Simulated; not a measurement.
**From PBE to G0W0: GaP (F-43m)**

Aim: the quasiparticle gap of GaP (F-43m), starting from PBE.

Calculated with an electronic-structure code; PBE, then G0W0 on it, plane waves, PAW.

**The experiments to reproduce.**

- Gap 2.25 ± 0.04 eV: optical gap from Tauc plot (fundamental, indirect); spectroscopic ellipsometry, Tauc-Lorentz fit and Tauc plot; 300 K; film (GaP layer on Si reference sample) on Si (“Assessment of GaPSb/Si tandem material association properties for photoelectrochemical cells”, 2020, arxiv:2002.02774).

Report form: the programs' logs are mostly left out.

### 1. Starting point

The structure is cubic, space group F-43m (No. 216). Conventional cell: a = 5.451 Å, b = 5.451 Å, c = 5.451 Å, α = 90.00°, β = 90.00°, γ = 90.00°. Ga has 4 P at 2.36 Å nearest. Nearest to P lie 4 Ga at 2.36 Å. Farther neighbours are not listed.

Coordinates:

```cif
data_structure
_symmetry_space_group_name_H-M 'F-43m'
_symmetry_Int_Tables_number 216
_cell_length_a 5.4505
_cell_length_b 5.4505
_cell_length_c 5.4505
_cell_angle_alpha 90.000
_cell_angle_beta 90.000
_cell_angle_gamma 90.000
_cell_volume 161.92
loop_
_atom_site_label
_atom_site_type_symbol
_atom_site_symmetry_multiplicity
_atom_site_Wyckoff_symbol
_atom_site_fract_x
_atom_site_fract_y
_atom_site_fract_z
_atom_site_occupancy
Ga1 Ga 4 a 0.00000 0.00000 0.00000 1
P1 P 4 d 0.25000 0.25000 0.75000 1
```

The cell and positions come from the Crystallography Open Database and are kept as given unless a step says otherwise.

### 2. Bands along the symmetry lines

The cheap functional maps the bands first; the places of the edges decide which points the dearer methods must see.

This step: DFT, PBE, plane waves, PAW; PAW set soft_1.

Input file input.yaml:

```yaml
crystal:
  lattice:
    - [0.0, 2.72525, 2.72525]
    - [2.72525, 0.0, 2.72525]
    - [2.72525, 2.72525, 0.0]
  atoms:
    - { symbol: Ga, position: [0.0, 0.0, 0.0] }
    - { symbol: P, position: [0.25, 0.25, 0.25] }
kpoints:
  mp_grid: { grid: [8, 8, 8] }
  band_path:
    path:
      - [[0.0, 0.0, 0.0], [-0.5, -0.5, 0.0], [-0.375, -0.375, 0.25]]
      - [[-0.375, 0.0, 0.375], [0.0, 0.0, 0.0], [0.0, 0.0, 0.5], [-0.5, -0.25, 0.25], [-0.5, -0.5, 0.0]]
    npoints: 10
hamiltonian:
  xc: pbe
  pseudopotentials: { kind: paw, paw: { folder: soft_1 } }
scf:
  occupations: { method: fermi_dirac, width: 0.02 }
  n_extra_bands: 4
output:
  eigenvalues: true
  write_density: true
  write_potential: true
  elf: true
  volumetric_format: npy
```

Command:

```sh
$ dft run input.yaml --threads 3 --pin off --max-ram 92160MiB --backend cuda --events-out ev --progress --plain --runs-dir out --devices 1 --max-vram 13GiB
```

Wall time 13 s (1 × NVIDIA H100 80GB HBM3 (shared by 6 runs) with 3 threads of AMD EPYC 7R13 (Zen 3), shared host); peak memory 0.89 GiB; 2.7 s of CPU time.

Numbers from this step:

```
filled bands         : 9
gap                  : 1.603 eV
valence top at       : Γ
conduction bottom at : k = (-0.450, -0.450, 0.000)
least direct gap     : 1.830 eV
```

The gap is indirect, with the least direct gap 0.23 eV higher.

Electronic bands along the path, in eV, zero at the top of the highest nominally filled band:

```
    point  band 6  band 7  band 8  band 9  band 10  band 11  band 12  band 13
        Γ  -12.49    0.00    0.00    0.00     1.83     3.89     3.89     3.89
  halfway  -11.45   -3.67   -1.68   -1.68     2.18     3.72     6.74     6.74
        X   -9.53   -6.75   -2.68   -2.68     1.65     1.82    10.58    10.58
  halfway   -9.51   -6.70   -3.24   -2.57     1.85     2.75     9.52     9.67
        U   -9.56   -6.54   -3.94   -2.25     2.19     4.80     8.23     8.26
jump to K   -9.56   -6.54   -3.94   -2.25     2.19     4.80     8.23     8.26
  halfway  -11.35   -4.24   -2.45   -0.66     3.29     4.99     5.00     5.87
        Γ  -12.49    0.00    0.00    0.00     1.83     3.89     3.89     3.89
  halfway  -11.71   -3.87   -0.66   -0.66     2.16     4.74     4.74     6.35
        L  -10.42   -6.63   -1.12   -1.12     1.67     4.72     4.72     8.28
  halfway  -10.02   -6.42   -3.19   -1.93     3.46     4.30     6.45     7.91
        W   -9.43   -6.54   -3.57   -3.42     4.70     4.86     6.10     6.15
  halfway   -9.48   -6.66   -3.16   -3.09     2.77     2.94     8.49     8.58
        X   -9.53   -6.75   -2.68   -2.68     1.65     1.82    10.58    10.58
```

ELF in the ac plane of a cell with a along [110], b along [-110] and c along [001] of the cube at fractional y = 0.000, with atoms of Ga and P within 0.2 Å of it. It is the smooth field of the valence electrons, not physical close to the nuclei.

Values, 8 rows by 16 columns, each cell a mean:
```
0.10 0.28 0.66 0.78 0.75 0.76 0.40 0.13 0.10 0.28 0.66 0.78 0.75 0.76 0.40 0.13
0.28 0.61 0.84 0.40 0.24 0.76 0.74 0.35 0.28 0.61 0.84 0.40 0.24 0.76 0.74 0.35
0.14 0.46 0.68 0.42 0.34 0.63 0.58 0.22 0.14 0.46 0.68 0.42 0.34 0.63 0.58 0.22
0.03 0.14 0.43 0.65 0.68 0.53 0.23 0.04 0.03 0.14 0.43 0.65 0.68 0.53 0.23 0.04
0.03 0.03 0.07 0.16 0.18 0.10 0.04 0.03 0.03 0.03 0.07 0.16 0.18 0.10 0.04 0.03
0.15 0.10 0.04 0.02 0.02 0.03 0.08 0.14 0.15 0.10 0.04 0.02 0.02 0.03 0.08 0.14
0.24 0.23 0.14 0.05 0.04 0.10 0.21 0.24 0.24 0.23 0.14 0.05 0.04 0.10 0.21 0.24
0.09 0.19 0.29 0.33 0.32 0.32 0.24 0.08 0.09 0.19 0.29 0.33 0.32 0.32 0.24 0.08
```
Columns run along a (7.7 Å), rows up along c (5.5 Å), edges of the conventional cell, whose origin can differ from the input's. Atoms in or near the plane, at fractional coordinates: Ga at (0.50, 0.00), Ga at (0.00, 0.00), P at (0.75, 0.75), P at (0.25, 0.75).

Valence density in the ac plane of a cell with a along [110], b along [-110] and c along [001] of the cube at fractional y = 0.000, with atoms of Ga and P within 0.2 Å of it. It is the smooth field of the valence electrons, not physical close to the nuclei.

Ten steps, logarithmic in the rise over the least value, from '0' (0 e/Å³) to '9' (35 e/Å³), each cell a mean:
```
8521111113785211111137
4212222212342122222123
1112212221111122122211
0012101211000121012110
0011211210000112112100
0001122100000011221000
0000111000000001110000
0000000000000000000000
0000000000000000000000
0000000000000000000000
0000000000000000000000
0000000000000000000000
2100000001221000000012
6410000012564100000125
9621000014896210000148
```
Columns run along a (7.7 Å), rows up along c (5.5 Å), edges of the conventional cell, whose origin can differ from the input's. Atoms in or near the plane, at fractional coordinates: Ga at (0.50, 0.00), Ga at (0.00, 0.00), P at (0.75, 0.75), P at (0.25, 0.75).

### 3. One-shot GW

Now the one-shot GW correction: screening in the RPA, then the self-energy of the levels asked for. This step takes hard PAW files.

This step: G0W0 on PBE, plane waves, PAW.

Input file input.yaml:

```yaml
crystal:
  lattice:
    - [0.0, 2.72525, 2.72525]
    - [2.72525, 0.0, 2.72525]
    - [2.72525, 2.72525, 0.0]
  atoms:
    - { symbol: Ga, position: [0.0, 0.0, 0.0] }
    - { symbol: P, position: [0.25, 0.25, 0.25] }
kpoints:
  mp_grid: { grid: [8, 8, 8] }
hamiltonian:
  xc: pbe
  pseudopotentials: { kind: paw, source: dft }
scf:
  occupations: { method: fixed }
gw:
  n_empty_bands: 1089
  ecut_chi: 520
  qp_bands: [v2, c2]
  qp_kpoints: band_edges
  screening: { model: contour_deformation }
```

Elapsed: 12 min, on 1 × NVIDIA H100 80GB HBM3 (shared by 6 runs) with 3 threads; peak memory 9.3 GiB.

This step gave:

```yaml
bands_summed: 1102
rpa_eps_infinity_on_this_mesh_eigenvalues: 10.54, 10.54, 10.54
plane_waves_in_the_screening_matrix: 1067
q_points_in_the_mesh: 512
g0w0_gap_on_the_mesh: 2.244 eV
k_of_the_valence_top: 0, 0, 0
k_of_the_conduction_bottom: 0, -0.5, -0.5
starting_gap_on_the_mesh: 1.644 eV
z_at_the_valence_top: 0.7660
z_at_the_conduction_bottom: 0.7940
least_direct_g0w0_gap_on_the_computed_points: 2.625 eV
```

The gap on the mesh goes from 1.64 eV to 2.24 eV, a correction of +0.60 eV. Between the two edge states, bare exchange in place of the xc potential would open the gap by 5.32 eV, and correlation takes back 4.73 eV. The start differs from the 1.60 eV found before because this mesh misses an edge (the files differ too).

Limits: finite bands, cutoff and mesh; no spin-orbit coupling. v1 is the top filled band, c1 the lowest empty one. The levels before and after the correction (eV, zero at the valence-band top of each column):

```csv
,conduction bottom,valence top
Kohn-Sham,1.64,0.00
G0W0,2.24,0.00
```

```
                         level  occupation  energy (eV)
Kohn-Sham              Γ v2-v1           2        0.000
Kohn-Sham                 Γ c1           0        1.832
Kohn-Sham                 Γ c2           0        3.888
Kohn-Sham  (0 -0.5 -0.5) v2-v1           2       -2.682
Kohn-Sham     (0 -0.5 -0.5) c1           0        1.656
Kohn-Sham     (0 -0.5 -0.5) c2           0        1.826
     G0W0              Γ v2-v1           2        0.000
     G0W0                 Γ c1           0        2.625
     G0W0                 Γ c2           0        4.679
     G0W0  (0 -0.5 -0.5) v2-v1           2       -2.753
     G0W0     (0 -0.5 -0.5) c1           0        2.244
     G0W0     (0 -0.5 -0.5) c2           0        2.527
```

Mean over the mesh in bins of 0.25 1/Å. Table of static inverse dielectric function, diagonal by length of q+G:

length of q+G (Å⁻¹), static inverse dielectric function, diagonal and a bar from the least value:
```
     0.27      0.128 
     0.76      0.248 ####
     1.03      0.328 #######
     1.51      0.471 ############
     1.75      0.537 ##############
     2.25      0.661 ##################
     2.76      0.752 ######################
     3.01      0.790 #######################
     3.50      0.851 #########################
     3.75      0.877 ##########################
     4.25      0.918 ###########################
     4.50      0.932 ############################
     5.01      0.953 ############################
     5.50      0.966 #############################
     5.75      0.971 #############################
     6.25      0.978 #############################
     6.50      0.981 #############################
     7.01      0.985 ##############################
     7.50      0.988 ##############################
     7.75      0.990 ##############################
     8.25      0.992 ##############################
     8.50      0.992 ##############################
     9.00      0.994 ##############################
     9.25      0.994 ##############################
     9.75      0.995 ##############################
    10.25      0.996 ##############################
    10.50      0.996 ##############################
    11.00      0.997 ##############################
    11.25      0.997 ##############################
    11.65      0.998 ##############################
```

How the two edges are built up, in eV (the quasiparticle level is the starting level plus Σx plus Σc less Vxc):

| run | edge | start | Σx | Σc | Vxc | Z | QP |
| --- | --- | --- | --- | --- | --- | --- | --- |
| G0W0 | valence top | 7.87 | -17.07 | 0.94 | -15.40 | 0.77 | 7.14 |
| G0W0 | conduction bottom | 9.52 | -6.94 | -3.79 | -10.60 | 0.79 | 9.39 |

The mesh misses an edge: the PBE gap is 1.64 eV on it and 1.60 eV over path and its own mesh together. Taking the shift of +0.60 eV as rigid gives 2.20 eV for the zone.

### 4. What spin-orbit coupling does to the gap

The many-body steps leave out spin-orbit coupling, so its effect is taken from a two-component run, with twice the bands.

This step: DFT, PBE with spin-orbit coupling, plane waves, PAW; PAW set soft_1.

Input file input.yaml:

```yaml
crystal:
  lattice:
    - [0.0, 2.72525, 2.72525]
    - [2.72525, 0.0, 2.72525]
    - [2.72525, 2.72525, 0.0]
  atoms:
    - { symbol: Ga, position: [0.0, 0.0, 0.0] }
    - { symbol: P, position: [0.25, 0.25, 0.25] }
kpoints:
  mp_grid: { grid: [8, 8, 8] }
  band_path:
    path:
      - [0.0, 0.0, 0.0]
      - [-0.5, -0.5, 0.0]
      - [-0.375, -0.375, 0.25]
      - [-0.375, 0.0, 0.375]
      - [0.0, 0.0, 0.5]
      - [-0.5, -0.25, 0.25]
      - [-0.45, -0.45, 0.0]
    npoints: 1
hamiltonian:
  xc: pbe
  pseudopotentials: { kind: paw_fr, paw: { folder: soft_1 } }
scf:
  occupations: { method: fixed }
  n_extra_bands: 8
magnetization:
  noncollinear: true
  spin_orbit: true
output:
  eigenvalues: true
```

Run time: 7.4 s. Hardware: 1 × NVIDIA H100 80GB HBM3 (shared by 6 runs) with 3 threads; peak memory 0.92 GiB.

Numbers from this step:

```yaml
gap: 1.575 eV
valence_top_at: Γ
conduction_bottom_at: k = (-0.450, -0.450, 0.000)
least_direct_gap: 1.802 eV
```

The gap stands −0.03 eV against PBE.

With spin-orbit coupling the PBE gap goes from 1.603 eV to 1.575 eV, a change of −0.028 eV, read at the same corners and edge points and on the mesh. Added to the G0W0 gap, 2.203 eV (2.244 eV on the mesh, less 0.041 eV for edges off it), it gives 2.176 eV.

### 5. Summary of results

| Quantity | Value |
| --- | --- |
| PBE gap | 1.60 eV, indirect |
| G0W0 gap on the mesh | 2.24 eV, from k = Γ to k = (0.000, -0.500, -0.500) |
| G0W0 gap over the zone (rigid shift) | 2.20 eV |
| with the spin-orbit change | 2.18 eV |
| GW settings | 8×8×8 mesh, 1089 empty bands, screening to 520 eV, hard PAW files |
| known limits | not at the basis limit |

What this shows: The correction moves the gap on the mesh from 1.64 eV to 2.24 eV (+0.60 eV). The two states that bound the G0W0 gap shift by −0.73 and −0.14 eV on the run's own scale. Z is 0.77 and 0.79 at the edges, as usual for well-defined quasiparticles. The GW step took 12 min, about 55 times the 13 s of the PBE step. The run is at finite bands, cutoff and mesh; with a second rung (693 bands and 380 eV gave 2.23 eV, 1102 bands and 520 eV 2.24 eV), a line in one over the bands estimates the limit at 2.26 eV on this mesh. Against experiment, by G0W0@PBE with the spin-orbit change: the gap of 2.18 eV lies −0.07 eV from the measured 2.25 ± 0.04 eV (indirect, 300 K, on Si, 2020). The step to the limit would move the fundamental gap by +0.02 eV. The calculation has static nuclei and no excitons; a measured gap holds zero-point and thermal motion, which mostly lowers it.

[Paths, hosts, dates, memory and timing lines, banners, echoed tables and standing remarks are left out of the program output.]

[Logs are printed without paths, hosts, clocks, repeated set-up lines and the standing remarks that a program may print on its own settings, such as how far it seeks lower states.]

[Runs of the session that timed out or met a known fault of the program may be left out.]

[Cells called generated may have been cut or substituted from an entry of the Crystallography Open Database or the Materials Project.]

[Hosts, paths, dates, database ids (printed as entryN), source tags and the programs' standing remarks are cut or masked in the printed files.]
